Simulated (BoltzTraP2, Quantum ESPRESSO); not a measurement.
# Carriers in BN, part 2 of 4

Wanted: the gap, valleys, effective masses and constant-relaxation-time transport of BN.

Quantum ESPRESSO 7.5; DFT PBEsol, scalar-relativistic, plane waves, PseudoDojo norm-conserving pseudopotentials.

So far, gap on the ground-state mesh (eV): step 2 (a first look on a coarse mesh) 4.33.

The database entry behind the starting cell differs from later determinations by our own check (about 0.3 % short, minor phase), so it need not match the best structure at ambient conditions.

## Step 3: Ground state

The self-consistent density of the unstrained cell, on which its band runs build.

Contents of scf.in:

```
 &control
    calculation='scf',
    prefix='x',
    outdir='./tmp',
    pseudo_dir='./pseudo',
    tprnfor=.true.,
    tstress=.true.,
 /
 &system
    ibrav=0,
    nat=4,
    ntyp=2,
    ecutwfc=84.0,
    occupations='fixed',
    nbnd=10,
 /
 &electrons
    conv_thr=1.0d-12,
    mixing_beta=0.7,
    electron_maxstep=100,
 /
ATOMIC_SPECIES
 B      10.8100  B.upf
 N      14.0070  N.upf
CELL_PARAMETERS angstrom
     2.498240000    0.000000000    0.000000000
    -1.249120000    2.163539000    0.000000000
     0.000000000    0.000000000    6.635700000
ATOMIC_POSITIONS crystal
 B      0.333333000   0.666667000   0.250000000
 B      0.666667000   0.333333000   0.750000000
 N      0.333333000   0.666667000   0.750000000
 N      0.666667000   0.333333000   0.250000000
K_POINTS automatic
 12 12 4 0 0 0
```

Command:

```console
$ OMP_NUM_THREADS=1 mpirun -n 8 pw.x -nk 8 -in scf.in > scf.out
```

Output:

```text
[banner, memory and clock lines left out]
Program PWSCF v.7.5

     Message from routine setup:
     using ibrav=0 with symmetry is DISCOURAGED, use correct ibrav instead

     G-vector sticks info

     bravais-lattice index     =            0
     lattice parameter (alat)  =       4.7210  a.u.
     unit-cell volume          =     242.0373 (a.u.)^3
     number of atoms/cell      =            4
     number of atomic types    =            2
     number of electrons       =        16.00
     number of Kohn-Sham states=           10
     kinetic-energy cutoff     =      84.0000  Ry
     charge density cutoff     =     336.0000  Ry
     scf convergence threshold =      1.0E-12
     mixing beta               =       0.7000
     number of iterations used =            8  plain     mixing
     Exchange-correlation= PBESOL
                           (   1   4  10   8   0   0   0)

     celldm(1)=   4.720989  celldm(2)=   0.000000  celldm(3)=   0.000000
     celldm(4)=   0.000000  celldm(5)=   0.000000  celldm(6)=   0.000000

     crystal axes: (cart. coord. in units of alat)
               a(1) = (   1.000000   0.000000   0.000000 )
               a(2) = (  -0.500000   0.866025   0.000000 )
               a(3) = (   0.000000   0.000000   2.656150 )

     reciprocal axes: (cart. coord. in units 2 pi/alat)
               b(1) = (  1.000000  0.577350 -0.000000 )
               b(2) = (  0.000000  1.154701  0.000000 )
               b(3) = (  0.000000 -0.000000  0.376485 )

     PseudoPot. # 1 for B  read from file:
     ./pseudo/B.upf
     Pseudo is Norm-conserving + core correction, Zval =  3.0
     Using radial grid of 1534 points,  4 beta functions with:
                l(1) =   0
                l(2) =   0
                l(3) =   1
                l(4) =   1

     PseudoPot. # 2 for N  read from file:
     ./pseudo/N.upf
     Pseudo is Norm-conserving + core correction, Zval =  5.0
     Using radial grid of 1058 points,  4 beta functions with:
                l(1) =   0
                l(2) =   0
                l(3) =   1
                l(4) =   1

     atomic species   valence    mass     pseudopotential
     B                 3.00    10.81000     B ( 1.00)
     N                 5.00    14.00700     N ( 1.00)

     24 Sym. Ops., with inversion, found (12 have fractional translation)

   Cartesian axes

     site n.     atom                  positions (alat units)
         1        B      tau(   1) = (  -0.0000005   0.5773505   0.6640375  )
         2        B      tau(   2) = (   0.5000005   0.2886748   1.9921124  )
         3        N      tau(   3) = (  -0.0000005   0.5773505   1.9921124  )
         4        N      tau(   4) = (   0.5000005   0.2886748   0.6640375  )

     number of k points=    57
                       cart. coord. in units 2pi/alat
        k(    1) = (   0.0000000   0.0000000   0.0000000), wk =   0.0034722
        k(    2) = (   0.0000000   0.0000000   0.0941212), wk =   0.0069444
        k(    3) = (   0.0000000   0.0000000  -0.1882424), wk =   0.0034722
        k(    4) = (   0.0000000   0.0962251   0.0000000), wk =   0.0208333
        k(    5) = (   0.0000000   0.0962251   0.0941212), wk =   0.0416667
        k(    6) = (   0.0000000   0.0962251  -0.1882424), wk =   0.0208333
        k(    7) = (   0.0000000   0.1924501   0.0000000), wk =   0.0208333
        k(    8) = (   0.0000000   0.1924501   0.0941212), wk =   0.0416667
        k(    9) = (   0.0000000   0.1924501  -0.1882424), wk =   0.0208333
        k(   10) = (   0.0000000   0.2886752   0.0000000), wk =   0.0208333
        k(   11) = (   0.0000000   0.2886752   0.0941212), wk =   0.0416667
        k(   12) = (   0.0000000   0.2886752  -0.1882424), wk =   0.0208333
        k(   13) = (   0.0000000   0.3849002   0.0000000), wk =   0.0208333
        k(   14) = (   0.0000000   0.3849002   0.0941212), wk =   0.0416667
        k(   15) = (   0.0000000   0.3849002  -0.1882424), wk =   0.0208333
        k(   16) = (   0.0000000   0.4811253   0.0000000), wk =   0.0208333
[...]
k(   50) = (   0.2500000   0.4330128   0.0941212), wk =   0.0416667
        k(   51) = (   0.2500000   0.4330128  -0.1882424), wk =   0.0208333
        k(   52) = (   0.2500000   0.5292378   0.0000000), wk =   0.0416667
        k(   53) = (   0.2500000   0.5292378   0.0941212), wk =   0.0833333
        k(   54) = (   0.2500000   0.5292378  -0.1882424), wk =   0.0416667
        k(   55) = (   0.3333333   0.5773504   0.0000000), wk =   0.0069444
        k(   56) = (   0.3333333   0.5773504   0.0941212), wk =   0.0138889
        k(   57) = (   0.3333333   0.5773504  -0.1882424), wk =   0.0069444

     Dense  grid:    25183 G-vectors     FFT dimensions: (  27,  27,  80)

     Initial potential from superposition of free atoms

     starting charge      15.9995, renormalised to      16.0000
     Starting wfcs are   16 randomized atomic wfcs

     per-process dynamical memory:    23.3 Mb

     Self-consistent Calculation

     iteration #  1     ecut=    84.00 Ry     beta= 0.70
     Davidson diagonalization with overlap
     ethr =  1.00E-02,  avg # of iterations =  2.5

     total energy              =     -53.23967466 Ry
     estimated scf accuracy    <       0.72213727 Ry

     iteration #  2     ecut=    84.00 Ry     beta= 0.70
     Davidson diagonalization with overlap
     ethr =  4.51E-03,  avg # of iterations =  2.1

     total energy              =     -53.43571248 Ry
     estimated scf accuracy    <       0.26493386 Ry

     iteration #  3     ecut=    84.00 Ry     beta= 0.70
     Davidson diagonalization with overlap
     ethr =  1.66E-03,  avg # of iterations =  1.7

     total energy              =     -53.47233384 Ry
     estimated scf accuracy    <       0.00632239 Ry

     iteration #  4     ecut=    84.00 Ry     beta= 0.70
     Davidson diagonalization with overlap
     ethr =  3.95E-05,  avg # of iterations =  5.7

     total energy              =     -53.47766501 Ry
     estimated scf accuracy    <       0.00692769 Ry

     iteration #  5     ecut=    84.00 Ry     beta= 0.70
     Davidson diagonalization with overlap
     ethr =  3.95E-05,  avg # of iterations =  2.0

     total energy              =     -53.47854996 Ry
     estimated scf accuracy    <       0.00018938 Ry

     iteration #  6     ecut=    84.00 Ry     beta= 0.70
     Davidson diagonalization with overlap
     ethr =  1.18E-06,  avg # of iterations =  5.0

     total energy              =     -53.47873835 Ry
     estimated scf accuracy    <       0.00030310 Ry

     iteration #  7     ecut=    84.00 Ry     beta= 0.70
     Davidson diagonalization with overlap
[...]
estimated scf accuracy    <          3.6E-11 Ry

     iteration # 18     ecut=    84.00 Ry     beta= 0.70
     Davidson diagonalization with overlap
     ethr =  2.23E-13,  avg # of iterations =  2.5

     total energy              =     -53.47873979 Ry
     estimated scf accuracy    <          6.1E-12 Ry

     iteration # 19     ecut=    84.00 Ry     beta= 0.70
     Davidson diagonalization with overlap
     ethr =  1.00E-13,  avg # of iterations =  1.0

     total energy              =     -53.47873979 Ry
     estimated scf accuracy    <          6.3E-12 Ry

     iteration # 20     ecut=    84.00 Ry     beta= 0.70
     Davidson diagonalization with overlap
     ethr =  1.00E-13,  avg # of iterations =  1.0

     total energy              =     -53.47873979 Ry
     estimated scf accuracy    <          8.0E-12 Ry

     iteration # 21     ecut=    84.00 Ry     beta= 0.70
     Davidson diagonalization with overlap
     ethr =  1.00E-13,  avg # of iterations =  2.0

     End of self-consistent calculation

          k = 0.0000 0.0000 0.0000 (  3097 PWs)   bands (ev):

   -13.0896 -12.7845  -1.6270   0.5503   3.4014   3.4015   3.4388   3.4388
     9.7875  14.8932

          k = 0.0000 0.0000 0.0941 (  3109 PWs)   bands (ev):

   -13.0474 -12.8318  -1.3625   0.1542   3.4069   3.4070   3.4333   3.4334
    10.5000  14.0049

          k = 0.0000 0.0000-0.1882 (  3120 PWs)   bands (ev):

   -12.9422 -12.9422  -0.6655  -0.6655   3.4201   3.4201   3.4202   3.4202
    12.1904  12.1904

          k = 0.0000 0.0962 0.0000 (  3116 PWs)   bands (ev):

   -12.9522 -12.6518  -1.4380   0.7200   2.8409   2.8736   3.1363   3.1779
    10.0347  14.8114

          k = 0.0000 0.0962 0.0941 (  3125 PWs)   bands (ev):

   -12.9106 -12.6983  -1.1760   0.3269   2.8473   2.8720   3.1424   3.1718
    10.7293  14.0563

          k = 0.0000 0.0962-0.1882 (  3122 PWs)   bands (ev):

   -12.8069 -12.8069  -0.4854  -0.4854   2.8615   2.8615   3.1571   3.1571
    12.3656  12.3656

          k = 0.0000 0.1925 0.0000 (  3142 PWs)   bands (ev):

   -12.5469 -12.2609  -0.8778   1.2186   1.4165   1.4568   2.4922   2.5422
    10.6862  14.4444

          k = 0.0000 0.1925 0.0941 (  3136 PWs)   bands (ev):

   -12.5071 -12.3051  -0.6249   0.8220   1.4286   1.4727   2.4995   2.5348
    11.3193  13.9951

          k = 0.0000 0.1925-0.1882 (  3124 PWs)   bands (ev):

   -12.4083 -12.4083   0.0402   0.0402   1.4546   1.4546   2.5171   2.5171
    12.7415  12.7415

          k = 0.0000 0.2887 0.0000 (  3160 PWs)   bands (ev):

   -11.8995 -11.6390  -0.3969  -0.3345   0.0288   1.7475   1.8048   2.0085
    11.6306  13.4606

          k = 0.0000 0.2887 0.0941 (  3140 PWs)   bands (ev):

   -11.8631 -11.6791  -0.4051  -0.3510   0.2937   1.6679   1.7558   1.7963
    12.0577  13.3346

          k = 0.0000 0.2887-0.1882 (  3138 PWs)   bands (ev):

   -11.7729 -11.7729  -0.3855  -0.3855   0.9405   0.9405   1.7760   1.7760
    12.8217  12.8217

          k = 0.0000 0.3849 0.0000 (  3156 PWs)   bands (ev):

   -11.0754 -10.8562  -2.2075  -2.1238   1.1089   1.1711   1.2184   2.9926
    11.5644  12.4100

          k = 0.0000 0.3849 0.0941 (  3155 PWs)   bands (ev):

   -11.0445 -10.8895  -2.1990  -2.1393   1.1180   1.1620   1.4490   2.6941
    11.5163  12.1068

          k = 0.0000 0.3849-0.1882 (  3136 PWs)   bands (ev):

   -10.9683 -10.9683  -2.1726  -2.1726   1.1399   1.1399   2.0388   2.0388
    11.7170  11.7170

          k = 0.0000 0.4811 0.0000 (  3158 PWs)   bands (ev):

   -10.2451 -10.0957  -3.6556  -3.5712   0.6904   0.7554   2.5046   3.9106
     9.7164  10.9939

          k = 0.0000 0.4811 0.0941 (  3152 PWs)   bands (ev):

[...]
k = 0.0000 0.4811-0.1882 (  3158 PWs)   bands (ev):

[...]
k = 0.0000-0.5774 0.0000 (  3138 PWs)   bands (ev):

[...]
k = 0.0000-0.5774 0.0941 (  3160 PWs)   bands (ev):

[...]
k = 0.0000-0.5774-0.1882 (  3184 PWs)   bands (ev):

[...]
k = 0.0833 0.1443 0.0000 (  3133 PWs)   bands (ev):

[...]
k = 0.0833 0.1443 0.0941 (  3121 PWs)   bands (ev):

[...]
k = 0.0833 0.1443-0.1882 (  3130 PWs)   bands (ev):

[...]
k = 0.0833 0.2406 0.0000 (  3146 PWs)   bands (ev):

[...]
k = 0.0833 0.2406 0.0941 (  3133 PWs)   bands (ev):

[...]
k = 0.0833 0.2406-0.1882 (  3134 PWs)   bands (ev):

[...]
k = 0.0833 0.3368-0.1882 (  3144 PWs)   bands (ev):

[...]
k = 0.0833 0.4330-0.1882 (  3152 PWs)   bands (ev):

[...]
k = 0.0833 0.5292-0.1882 (  3148 PWs)   bands (ev):

[...]
k = 0.1667 0.2887-0.1882 (  3130 PWs)   bands (ev):

[...]
k = 0.1667 0.3849-0.1882 (  3160 PWs)   bands (ev):

[...]
k = 0.1667 0.4811-0.1882 (  3160 PWs)   bands (ev):

[...]
k = 0.1667 0.5774 0.0000 (  3143 PWs)   bands (ev):

[...]
k = 0.1667 0.5774 0.0941 (  3148 PWs)   bands (ev):

[...]
k = 0.1667 0.5774-0.1882 (  3160 PWs)   bands (ev):

[...]
k = 0.2500 0.4330 0.0000 (  3137 PWs)   bands (ev):

[...]
k = 0.2500 0.4330 0.0941 (  3158 PWs)   bands (ev):

    -9.9725  -9.8682  -2.9341  -2.9076  -1.1879  -1.1533   3.0759   4.0219
    10.2489  10.6721

          k = 0.2500 0.4330-0.1882 (  3160 PWs)   bands (ev):

    -9.9208  -9.9208  -2.9223  -2.9223  -1.1733  -1.1733   3.5427   3.5428
    10.3841  10.3841

          k = 0.2500 0.5292 0.0000 (  3150 PWs)   bands (ev):

    -9.4278  -9.3588  -3.5112  -3.4129  -1.8041  -1.7462   3.9390   4.6929
     9.4672  10.0098

          k = 0.2500 0.5292 0.0941 (  3147 PWs)   bands (ev):

    -9.4177  -9.3689  -3.4983  -3.4288  -1.7985  -1.7574   4.0705   4.6114
     9.4398   9.8353

          k = 0.2500 0.5292-0.1882 (  3158 PWs)   bands (ev):

    -9.3932  -9.3932  -3.4650  -3.4650  -1.7807  -1.7807   4.3655   4.3655
     9.5405   9.5405

          k = 0.3333 0.5774 0.0000 (  3171 PWs)   bands (ev):

    -9.1915  -9.1915  -3.3658  -3.2006  -2.4325  -2.4325   4.6147   4.6147
     9.5407   9.5407

          k = 0.3333 0.5774 0.0941 (  3153 PWs)   bands (ev):

    -9.1914  -9.1914  -3.3422  -3.2254  -2.4362  -2.4362   4.6562   4.6562
     9.4276   9.4276

          k = 0.3333 0.5774-0.1882 (  3150 PWs)   bands (ev):

    -9.1912  -9.1912  -3.2843  -3.2843  -2.4399  -2.4399   4.6989   4.6989
     9.3161   9.3162

     highest occupied, lowest unoccupied level (ev):     4.6989    8.9070

!    total energy              =     -53.47873979 Ry
     estimated scf accuracy    <          4.0E-13 Ry

     The total energy is the sum of the following terms:
     one-electron contribution =     -15.82565936 Ry
     hartree contribution      =      16.27263045 Ry
     xc contribution           =     -17.18144520 Ry
     ewald contribution        =     -36.74426568 Ry

     convergence has been achieved in  21 iterations

     Forces acting on atoms (cartesian axes, Ry/au):

     atom    1 type  1   force =     0.00000000    0.00000000    0.00000000
     atom    2 type  1   force =    -0.00000000    0.00000000    0.00000000
     atom    3 type  2   force =    -0.00000000   -0.00000000    0.00000000
     atom    4 type  2   force =    -0.00000000    0.00000000   -0.00000000

     Total force =     0.000000     Total SCF correction =     0.000000

     Computing stress (Cartesian axis) and pressure

          total   stress  (Ry/bohr**3)                   (kbar)     P=       25.43
   0.00022821   0.00000000   0.00000000           33.57        0.00        0.00
   0.00000000   0.00022821   0.00000000            0.00       33.57        0.00
  -0.00000000  -0.00000000   0.00006215           -0.00       -0.00        9.14

     XML data file, charge density, pseudopotentials, collected wavefunctions
```

The job ended after 7.8 s (8 MPI ranks of Intel Xeon 6975P-C (Granite Rapids), shared host; peak memory 0.08 GiB).

Numbers from this step:

```yaml
pressure: 2.543 GPa
gap_on_the_ground_state_mesh: 4.208 eV
```

At this level the gap is 4.21 eV on the k-mesh of the self-consistent run, which can miss the band edges.

[end of part 2 of 4]

[Launcher and loader lines and one remark on files are left out of these logs.]

[Logs are printed without paths, hosts, clocks, repeated set-up lines and the standing remarks that a program may print on its own settings, such as how far it seeks lower states.]

[Hosts, paths, dates, database ids (printed as entryN), source tags and the programs' standing remarks are cut or masked in the printed files.]
